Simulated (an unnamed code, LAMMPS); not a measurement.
# Molecular dynamics of glassy 29TiO2-71Al2O3 (mol %) (137 atoms)

How do the atoms of glassy 29TiO2-71Al2O3 (mol %) (137 atoms) move, and what local order do they keep?

Method: Kohn-Sham DFT, PBE, PAW (set soft_2), plane waves, in the unnamed code.

## 1. Set-up

The cell holds 137 atoms: 9 Ti, 44 Al and 84 O. Its edges and angles: a = 11.331 Å, b = 11.331 Å, c = 11.331 Å, α = 90.0°, β = 90.0°, γ = 90.0°. 137 atoms (9 Ti, 44 Al, 84 O) placed at random at 3.12 g/cm³, melted at 4000 K for 10 ps at fixed volume with the Morse and Coulomb pair potential with partial charges (Pedone, Malavasi, Menziani, Cormack and Segre, J. Phys. Chem. B 110, 11780 (2006)). Quenched from 4000 K to 300 K at 100 K/ps and fixed volume, held 10 ps at zero pressure.

Before any run, some limits are plain. The quench rate of 100 K/ps is many orders above laboratory rates, so the cell is likely richer in defects and strain than a real sample. The network of bonds at the start is that of the classical potential that made the cell. Sampling is at Γ alone, for a cell whose shortest periodic width is 11 Å.

## 2. The classical run that made the cell

A classical potential supplies the starting structure, since it reaches far longer times than DFT.

This step: classical MD, Morse and Coulomb pair potential with partial charges (Pedone, Malavasi, Menziani, Cormack and Segre, J. Phys. Chem. B 110, 11780 (2006)) (LAMMPS 22 Jul 2025 - Update 4).

in.lmp

```
# melt-quench of Ti9Al44O84
units metal
atom_style charge
boundary p p p
region box block 0 11.6433 0 11.6433 0 11.6433
create_box 3 box
mass 1 47.8670   # Ti
mass 2 26.9815   # Al
mass 3 15.9990   # O
create_atoms 1 random 9 154481 NULL overlap 1.5 maxtry 2000
create_atoms 2 random 44 154488 NULL overlap 1.5 maxtry 2000
create_atoms 3 random 84 154495 NULL overlap 1.5 maxtry 2000
pair_style hybrid/overlay pedone 5.5 coul/long 8.0
pair_coeff * * coul/long
pair_coeff 1 3 pedone 0.024235 2.254703 2.708943 1   # Ti-O
pair_coeff 2 3 pedone 0.361581 1.900442 2.164818 0.9   # Al-O
pair_coeff 3 3 pedone 0.042395 1.379316 3.618701 22   # O-O
set type 1 charge 2.4
set type 2 charge 1.8
set type 3 charge -1.2
kspace_style pppm 1.0e-4
neigh_modify delay 0 every 1 check yes
thermo_style custom step time temp pe press density
thermo_modify norm yes
timestep 0.002
thermo 100
min_style cg
minimize 1e-4 1e-4 200 2000
reset_timestep 0
velocity all create 4000 154482 mom yes dist gaussian
fix lim all nve/limit 0.05
fix lan all langevin 4000 4000 0.2 154483 zero yes
thermo 500
run 1000 post no
# [... 7 lines left out ...]
fix md all nvt temp 4000 300 0.2
run 18500 post no
unfix md
thermo 1666
fix md all npt temp 300 300 0.2 iso 0 0 2
run 5000 post no
unfix md
write_dump all custom glass.dump id type xs ys zs modify sort id
```

Run with:

```bash
> lmp -in in.lmp -log none -nocite
```

Numbers of over 12 decimals in the logs are rounded to 6 here.

The program printed:

```text
LAMMPS (22 Jul 2025 - Update 4)
Created orthogonal box = (0 0 0) to (11.6433 11.6433 11.6433)
Created 9 atoms
Created 44 atoms
Created 84 atoms
PPPM initialization ...
  G vector (1/distance) = 0.37625648
  grid = 12 12 12
  estimated relative force accuracy = 7.859375e-05
   Step          Time           Temp          PotEng         Press         Density
         0   0              0             -2.6549294      907082.73      3.1159603
        77   0.154          0             -13.812769     -26995.457      3.1159603
Minimization stats:
  Stopping criterion = energy tolerance
  Energy initial, next-to-last, final =
     -2.65492944108402  -13.8114241425686  -13.8127686097266
  Force two-norm initial, final = 367.52891 2.2906779
  Iterations, force evaluations = 77 95
   Step          Time           Temp          PotEng         Press         Density
         0   0              4000          -13.812769      20587.823      3.1159603
       500   1              1874.4231     -13.56428      -724.26721      3.1159603
      1000   2              2017.2077     -13.577113     -35974.655      3.1159603
   Step          Time           Temp          PotEng         Press         Density
      1000   2              2017.2077     -13.577113     -35974.655      3.1159603
      1666   3.332          4470.6394     -13.214425      57880.493      3.1159603
      2499   4.998          4342.9632     -13.311622      37000.122      3.1159603
      3332   6.664          4409.2088     -13.236618      61685.773      3.1159603
      4165   8.33           4489.4215     -13.251574      41598.477      3.1159603
      4998   9.996          3694.3772     -13.24109       23225.96       3.1159603
      5831   11.662         3831.4811     -13.213615      10870.31       3.1159603
[... 1 line left out ...]
   Step          Time           Temp          PotEng         Press         Density
[... 12 lines left out ...]
   Step          Time           Temp          PotEng         Press         Density
[... 1 line left out ...]
     24990   49.98          267.14832     -13.916418     -3923.3621      3.3743086
     26656   53.312         317.49036     -13.918893     -10065.832      3.3859321
     28322   56.644         307.87116     -13.915791      598.05057      3.39406
     29500   59             267.85404     -13.912858     -8927.0884      3.3811084
```

## 3. Dynamics at 900 K

A Langevin thermostat couples each atom to a heat bath, at the price of damped dynamics. The time step is 1.0 fs.

input.yaml

```yaml
crystal:
  lattice:
    - [11.33062, 0.0, 0.0]
    - [0.0, 11.33062, 0.0]
    - [0.0, 0.0, 11.33062]
  atoms:
    - { symbol: Ti, position: [0.17107, 0.92915, 0.43017] }
    - { symbol: Ti, position: [0.82775, 0.66398, 0.03983] }
    - { symbol: Ti, position: [0.37312, 0.63028, 0.19924] }
    - { symbol: Ti, position: [0.22631, 0.96191, 0.09328] }
    - { symbol: Ti, position: [0.12655, 0.8974, 0.84465] }
    - { symbol: Ti, position: [0.9439, 0.03881, 0.63696] }
    - { symbol: Ti, position: [0.56061, 0.28162, 0.88627] }
    - { symbol: Ti, position: [0.89269, 0.59922, 0.33359] }
    - { symbol: Ti, position: [0.01922, 0.63494, 0.86387] }
    - { symbol: Al, position: [0.56906, 0.56757, 0.43521] }
    - { symbol: Al, position: [0.28665, 0.33543, 0.42642] }
    - { symbol: Al, position: [0.70373, 0.91852, 0.0632] }
    - { symbol: Al, position: [0.4903, 0.11952, 0.51142] }
    - { symbol: Al, position: [0.20627, 0.13998, 0.61403] }
    - { symbol: Al, position: [0.91982, 0.01371, 0.04707] }
    - { symbol: Al, position: [0.10907, 0.11348, 0.2705] }
    - { symbol: Al, position: [0.36267, 0.04883, 0.85192] }
    - { symbol: Al, position: [0.68814, 0.73842, 0.29301] }
    - { symbol: Al, position: [0.17645, 0.46291, 0.04394] }
    - { symbol: Al, position: [0.93803, 0.32588, 0.2276] }
    - { symbol: Al, position: [0.79762, 0.1637, 0.40465] }
    - { symbol: Al, position: [0.56541, 0.30409, 0.3449] }
    - { symbol: Al, position: [0.89397, 0.91357, 0.31602] }
    - { symbol: Al, position: [0.08513, 0.22915, 0.06598] }
    - { symbol: Al, position: [0.37694, 0.10039, 0.29136] }
    - { symbol: Al, position: [0.71637, 0.25615, 0.14495] }
    - { symbol: Al, position: [0.31535, 0.57345, 0.54368] }
    - { symbol: Al, position: [0.4712, 0.8581, 0.14853] }
    - { symbol: Al, position: [0.1104, 0.6922, 0.14591] }
    - { symbol: Al, position: [0.51173, 0.10875, 0.07073] }
    - { symbol: Al, position: [0.83106, 0.39671, 0.92526] }
    - { symbol: Al, position: [0.7524, 0.76921, 0.791] }
    [... 99 atom lines left out ...]
    - { symbol: O, position: [0.37905, 0.56803, 0.89798] }
    - { symbol: O, position: [0.81356, 0.07117, 0.72134] }
    - { symbol: O, position: [0.779, 0.01573, 0.34959] }
    - { symbol: O, position: [0.42615, 0.24229, 0.40026] }
    - { symbol: O, position: [0.62937, 0.82757, 0.41755] }
    - { symbol: O, position: [0.61568, 0.23868, 0.02465] }
kpoints:
  mp_grid: { grid: [1, 1, 1] }
hamiltonian:
  xc: pbe
scf:
  occupations: { method: fermi_dirac, width: 0.078 }
output:
  forces: true
md:
  timestep: 1.0
  n_steps: 122
  ensemble: nvt_langevin
  temperature: 900
  initial_velocities: maxwell_boltzmann
  seed: 505
```

Run with:

```bash
> dft run input.yaml --threads 4 --pin off --max-ram 8192MiB --backend cpu --events-out ev --progress --plain --runs-dir out
```

The program printed:

```text
Warning: md: disabling space-group detection — thermal motion breaks the input geometry's symmetry, so no spatial operation reduces the k-mesh or symmetrises the density; time reversal is kept, so that k and −k are solved as one point where they differ and the mesh holds both, and exact exchange and, on two spinor components, a DFT+U term hold to it where the run has them: [...]
Engine: dft, aarch64-unknown-linux-gnu
Pseudopotentials: kind: paw
Pseudopotential: Ti, paw, valence charge 12, recommended cutoff 420 eV (normal), Ti.paw
Pseudopotential: Al, paw, valence charge 3, recommended cutoff 420 eV (normal), Al.paw
Pseudopotential: O, paw, valence charge 6, recommended cutoff 420 eV (normal), O.paw
[... 5 lines on functional and potentials left out ...]
Crystal: 137 atoms, lattice volume = 1454.658 Å³
Basis set: ecut = 420 eV, 28425 PW (Γ), exchange–correlation on 160×160×160 points (8 copies of the dense FFT grid, shifted against one another)
Bands: 509, of which v1, the nominal top of the filled ones, is band 372 counted from 1 (371 counted from 0)
Symmetry: 1 space group operations
k-points: 1
[... 7 lines on functional and potentials left out ...]
Initial density: superposition of atomic densities (neutral atoms: chi_scale 0, normalization atom), corrected by the library's trained network
Initial wavefunctions: pseudopotential atomic-orbital guess
Functional: x = pbe(κ = 0.804, μ = 0.219515), c = pbe(β = 0.066725)
SCF iter   1: F=—  HF=-93981.294636 eV  |F-HF|=—  |Δ(HF+E_count)|=         —  Δρ=3.83e-3  dr2=2.31e-1  ethr=1.77e-3  ⟨swp⟩=5.0  Hψ=2038  notcnv=0  defer=95
preconditioner: auto → Resta (q_TF=auto, 2.440 Å⁻¹)  ε∞=4.3  [insulator: Δε(μ)=2.472 eV  Ē_g=13.927 eV  σ=0.078 eV  W_gap=1.00  n_scr=364 (ndim 8)  ℏωp=25.2 eV  f_vac=0.033  D(μ)=0.00/eV (n_scr^D=0)  ε∞_Penn≈4.3]
SCF iter   2: F=—  HF=-93981.265397 eV  |F-HF|=—  |Δ(HF+E_count)|=   2.92e-2  Δρ=2.00e-3  dr2=4.86e-2  ethr=3.11e-5  ⟨swp⟩=2.0  Hψ=962  notcnv=0  defer=103
SCF iter   3: F=—  HF=-93981.266243 eV  |F-HF|=—  |Δ(HF+E_count)|=   8.46e-4  Δρ=1.05e-3  dr2=2.07e-2  ethr=6.53e-6  ⟨swp⟩=2.0  Hψ=776  notcnv=0  defer=103
SCF iter   4: F=—  HF=-93981.265937 eV  |F-HF|=—  |Δ(HF+E_count)|=   3.06e-4  Δρ=5.91e-4  dr2=6.57e-3  ethr=2.78e-6  ⟨swp⟩=2.0  Hψ=763  notcnv=0  defer=103
SCF iter   5: F=—  HF=-93981.264993 eV  |F-HF|=—  |Δ(HF+E_count)|=   9.43e-4  Δρ=1.96e-4  dr2=5.66e-4  ethr=8.83e-7  ⟨swp⟩=2.0  Hψ=763  notcnv=0  defer=103
SCF iter   6: F=—  HF=-93981.265105 eV  |F-HF|=—  |Δ(HF+E_count)|=   1.12e-4  Δρ=9.83e-5  dr2=1.41e-4  ethr=7.60e-8  ⟨swp⟩=2.0  Hψ=762  notcnv=0  defer=103
SCF iter   7: F=—  HF=-93981.265071 eV  |F-HF|=—  |Δ(HF+E_count)|=   3.37e-5  Δρ=4.26e-5  dr2=2.85e-5  ethr=1.89e-8  ⟨swp⟩=2.0  Hψ=756  notcnv=0  defer=103
SCF iter   8: F=—  HF=-93981.263028 eV  |F-HF|=—  |Δ(HF+E_count)|=   2.04e-3  Δρ=2.00e-5  dr2=6.26e-6  ethr=3.83e-9  ⟨swp⟩=2.0  Hψ=872  notcnv=0  defer=101
SCF iter   9: F=—  HF=-93981.263031 eV  |F-HF|=—  |Δ(HF+E_count)|=   2.82e-6  Δρ=1.01e-5  dr2=1.63e-6  ethr=8.41e-10  ⟨swp⟩=2.0  Hψ=764  notcnv=0  defer=101
SCF iter  10: F=—  HF=-93981.263032 eV  |F-HF|=—  |Δ(HF+E_count)|=   7.44e-7  Δρ=5.03e-6  dr2=4.38e-7  ethr=2.19e-10  ⟨swp⟩=2.0  Hψ=762  notcnv=0  defer=101
SCF iter  11: F=-93981.263032 eV  HF=-93981.263032 eV  |F-HF|=2.45e-8  |Δ(HF+E_count)|=   1.99e-7  Δρ=1.95e-6  dr2=5.83e-8  ethr=1.34e-11  ⟨swp⟩=2.0  Hψ=1621  notcnv=0
SCF 1 converged in 11 iterations: F = -93981.263032 eV  dr2 = 5.83e-8
  greatest PAW one-centre occupation: 0.999 electrons in one spin orbital (limit 2), on the Ti atom at site 5 (counted from 0), in its partial waves of l = 0
md step     0: t =     0.00 fs  T =   893.4 K  F+E_penalty+E_count = -93981.26303195 eV  E_kin = 15.821424 eV  (11 SCF iters)
[... from here on, the SCF cycles and remarks between the steps are left out ...]
md step     1: t =     1.00 fs  T =   890.1 K  F+E_penalty+E_count = -93981.24208220 eV  E_kin = 15.763099 eV  (10 SCF iters)
md step     2: t =     2.00 fs  T =   872.0 K  F+E_penalty+E_count = -93981.10579290 eV  E_kin = 15.442441 eV  (10 SCF iters)
md step     3: t =     3.00 fs  T =   870.4 K  F+E_penalty+E_count = -93980.88820529 eV  E_kin = 15.413881 eV  (10 SCF iters)
md step     4: t =     4.00 fs  T =   862.8 K  F+E_penalty+E_count = -93980.58978908 eV  E_kin = 15.279109 eV  (10 SCF iters)
md step     5: t =     5.00 fs  T =   836.4 K  F+E_penalty+E_count = -93980.22107766 eV  E_kin = 14.810935 eV  (7 SCF iters)
md step     6: t =     6.00 fs  T =   809.7 K  F+E_penalty+E_count = -93979.80495117 eV  E_kin = 14.337829 eV  (7 SCF iters)
md step     7: t =     7.00 fs  T =   783.4 K  F+E_penalty+E_count = -93979.37585226 eV  E_kin = 13.873269 eV  (8 SCF iters)
md step     8: t =     8.00 fs  T =   772.0 K  F+E_penalty+E_count = -93978.94301267 eV  E_kin = 13.670496 eV  (8 SCF iters)
md step     9: t =     9.00 fs  T =   765.7 K  F+E_penalty+E_count = -93978.51094831 eV  E_kin = 13.559192 eV  (8 SCF iters)
md step    10: t =    10.00 fs  T =   747.9 K  F+E_penalty+E_count = -93978.11660108 eV  E_kin = 13.243902 eV  (10 SCF iters)
md step    11: t =    11.00 fs  T =   738.4 K  F+E_penalty+E_count = -93977.79457428 eV  E_kin = 13.075545 eV  (7 SCF iters)
md step    12: t =    12.00 fs  T =   728.2 K  F+E_penalty+E_count = -93977.52872545 eV  E_kin = 12.894744 eV  (7 SCF iters)
md step    13: t =    13.00 fs  T =   710.0 K  F+E_penalty+E_count = -93977.31503288 eV  E_kin = 12.573502 eV  (8 SCF iters)
md step    14: t =    14.00 fs  T =   723.0 K  F+E_penalty+E_count = -93977.18343579 eV  E_kin = 12.802869 eV  (8 SCF iters)
md step    15: t =    15.00 fs  T =   715.2 K  F+E_penalty+E_count = -93977.12736672 eV  E_kin = 12.666011 eV  (8 SCF iters)
md step    16: t =    16.00 fs  T =   723.8 K  F+E_penalty+E_count = -93977.11213860 eV  E_kin = 12.817214 eV  (8 SCF iters)
md step    17: t =    17.00 fs  T =   719.7 K  F+E_penalty+E_count = -93977.13251564 eV  E_kin = 12.745225 eV  (8 SCF iters)
md step    18: t =    18.00 fs  T =   738.1 K  F+E_penalty+E_count = -93977.18372087 eV  E_kin = 13.071227 eV  (8 SCF iters)
md step    19: t =    19.00 fs  T =   732.5 K  F+E_penalty+E_count = -93977.23063294 eV  E_kin = 12.970894 eV  (8 SCF iters)
md step    20: t =    20.00 fs  T =   752.5 K  F+E_penalty+E_count = -93977.27883971 eV  E_kin = 13.325788 eV  (10 SCF iters)
md step    21: t =    21.00 fs  T =   755.0 K  F+E_penalty+E_count = -93977.33619589 eV  E_kin = 13.370561 eV  (8 SCF iters)
md step    22: t =    22.00 fs  T =   754.1 K  F+E_penalty+E_count = -93977.38847316 eV  E_kin = 13.354328 eV  (7 SCF iters)
md step    23: t =    23.00 fs  T =   755.9 K  F+E_penalty+E_count = -93977.42326542 eV  E_kin = 13.386759 eV  (8 SCF iters)
[...]
md step   115: t =   115.00 fs  T =   842.7 K  F+E_penalty+E_count = -93974.56227197 eV  E_kin = 14.923487 eV  (8 SCF iters)
md step   116: t =   116.00 fs  T =   834.0 K  F+E_penalty+E_count = -93974.65579320 eV  E_kin = 14.769419 eV  (8 SCF iters)
md step   117: t =   117.00 fs  T =   840.6 K  F+E_penalty+E_count = -93974.76636268 eV  E_kin = 14.885908 eV  (8 SCF iters)
md step   118: t =   118.00 fs  T =   841.7 K  F+E_penalty+E_count = -93974.87725881 eV  E_kin = 14.904480 eV  (8 SCF iters)
md step   119: t =   119.00 fs  T =   866.1 K  F+E_penalty+E_count = -93974.99836302 eV  E_kin = 15.336815 eV  (8 SCF iters)
md step   120: t =   120.00 fs  T =   882.0 K  F+E_penalty+E_count = -93975.12007763 eV  E_kin = 15.619775 eV  (11 SCF iters)
md step   121: t =   121.00 fs  T =   897.2 K  F+E_penalty+E_count = -93975.21902951 eV  E_kin = 15.888912 eV  (7 SCF iters)
md step   122: t =   122.00 fs  T =   906.4 K  F+E_penalty+E_count = -93975.30990724 eV  E_kin = 16.050684 eV  (11 SCF iters)
SCF converged after 11 iterations
Free energy (F): -93975.309907 eV
Harris-Foulkes:  -93975.309907 eV  (|F-HF|=2.02e-8)
Internal energy: -93975.309628 eV  (E = F + TS)
E sigma→0 (E₀):  -93975.309767 eV
Entropy (-TS):   -0.000280 eV (-0.002 meV/atom)
Fermi energy:    7.841978 eV
--- Per-component energies (eV) ---
  E_band       = -2605.217683
  E_kinetic    = 18541.519545
  E_local      = -46302.251674  (includes V_loc(G=0)·N_el)
  E_nonlocal   = 4488.154111
  E_hartree    = 17902.168092
  E_xc         = -8925.903158
  E_vxc        = -10416.109672  (∫ρ·V_xc dr)
  E_paw        = -43298.198793  (= ΣΔE_a)
  E_vpaw       = -4721.076759  (= ΣTr[D̂ρ^β])
  E_aug_tail   = 0.211496  (compensation charges beyond the density's cutoff)
  E_ewald      = -36381.009246
  E_smearing   = -0.000280  (= −TS)
  E_closure    = -0.000000  (closes the sum)
  Σ components = -93975.309907   (vs F -93975.309907, Δ=0.00e0)
--- Forces (eV/Å), atoms counted from 1 ---
  atom   1  Ti    -0.47985543    -0.09011155     1.33892214
  atom   2  Ti    -1.00681928     0.79285921     2.08916152
  atom   3  Ti    -0.86015880     1.12701591    -1.02131015
  atom   4  Ti    -0.37742479    -2.98738730     0.14861697
  atom   5  Ti    -0.70587262     1.62869002     0.91396536
  atom   6  Ti     0.89499429     0.84616122    -0.44676597
  atom   7  Ti     3.17156940    -0.57018271     1.36626913
  atom   8  Ti    -1.53837259     0.23251032     1.69081752
  atom   9  Ti    -0.48692706    -1.44423399     0.46915437
  atom  10  Al     0.75559579     3.80251991     0.51144051
  atom  11  Al     0.28112765    -2.31604646    -1.82464156
  atom  12  Al     0.90040843     0.02449293     0.43007141
  atom  13  Al    -0.31885132     0.71846357     0.63108186
  atom  14  Al    -2.55289856    -0.36234938    -0.92302632
[...]
atom 136  O      1.62218977    -1.00274774     0.44137512
  atom 137  O     -0.03158077    -0.15718519    -0.56586457
  max |Σ_I F_I| component: 7.35e-5 eV/Å
--- MD trajectory: 122 steps, t = 0.0 → 122.0 fs ---
  final state: T = 906.4 K   F+E_penalty+E_count = -93975.30990724 eV   E_kin = 16.050684 eV
```

The job ended after 32 min (4 threads of Arm Neoverse V2, shared host; peak memory 2.4 GiB; 2.1 h of CPU time).

The program notes that it switched symmetry off.

Rows from the run:

```
time (fs)  T (K)  potential (meV/atom)
      0.0    893                   0.0
      8.0    772                  16.9
     16.0    724                  30.3
     24.0    756                  28.0
     33.0    794                  28.7
     41.0    711                  34.5
     49.0    703                  38.9
     57.0    856                  23.7
     65.0    864                  25.5
     73.0    802                  32.3
     81.0    854                  34.5
     89.0    856                  35.3
     98.0    787                  43.9
    106.0    764                  52.4
    114.0    829                  49.3
    122.0    906                  43.5
```

Mean square displacement from the first frame to the last: Ti 0.044 Å², Al 0.098 Å², O 0.14 Å².

Mean square displacement against time lag:

| time lag (fs) | Al (Å²) | O (Å²) | Ti (Å²) |
| --- | --- | --- | --- |
| 1.0 | 7.2e-5 | 1.3e-4 | 3.2e-5 |
| 3.0 | 6.4e-4 | 0.00113 | 2.8e-4 |
| 6.0 | 0.00248 | 0.00437 | 0.00109 |
| 8.0 | 0.00429 | 0.00754 | 0.00190 |
| 11.0 | 0.00771 | 0.0135 | 0.00343 |
| 13.0 | 0.0103 | 0.0180 | 0.00463 |
| 16.0 | 0.0146 | 0.0252 | 0.00665 |
| 18.0 | 0.0176 | 0.0301 | 0.00811 |
| 21.0 | 0.0221 | 0.0374 | 0.0104 |
| 23.0 | 0.0251 | 0.0421 | 0.0119 |
| 26.0 | 0.0294 | 0.0487 | 0.0143 |
| 28.0 | 0.0321 | 0.0528 | 0.0158 |
| 31.0 | 0.0360 | 0.0584 | 0.0180 |
| 33.0 | 0.0385 | 0.0619 | 0.0194 |
| 36.0 | 0.0419 | 0.0668 | 0.0212 |
| 38.0 | 0.0440 | 0.0699 | 0.0223 |
| 41.0 | 0.0470 | 0.0743 | 0.0238 |
| 43.0 | 0.0489 | 0.0772 | 0.0246 |
| 46.0 | 0.0517 | 0.0814 | 0.0257 |
| 48.0 | 0.0536 | 0.0842 | 0.0263 |
| 51.0 | 0.0562 | 0.0884 | 0.0270 |
| 53.0 | 0.0580 | 0.0911 | 0.0275 |
| 56.0 | 0.0606 | 0.0952 | 0.0280 |
| 58.0 | 0.0622 | 0.0978 | 0.0283 |
| 61.0 | 0.0647 | 0.102 | 0.0288 |

Over the second half of 122 fs the temperature averages 830 K with swings of 40 K r.m.s. From first frame to last O has the largest mean square displacement, 0.14 Å² at the end; the farthest move is 0.79 Å. The count of bonds goes from 249 in the first frame to 259 in the last, by one set of cutoffs: 2 pairs passed out of them and 12 came within. The run spans 0.12 ps, too short for its means to be equilibrium values.

(Part 1 of 2 ends here.)

[Logs are printed without paths, hosts, clocks, repeated set-up lines and the standing remarks that a program may print on its own settings, such as how far it seeks lower states.]

[Hosts, paths, dates, database ids (printed as entryN), source tags and the programs' standing remarks are cut or masked in the printed files.]
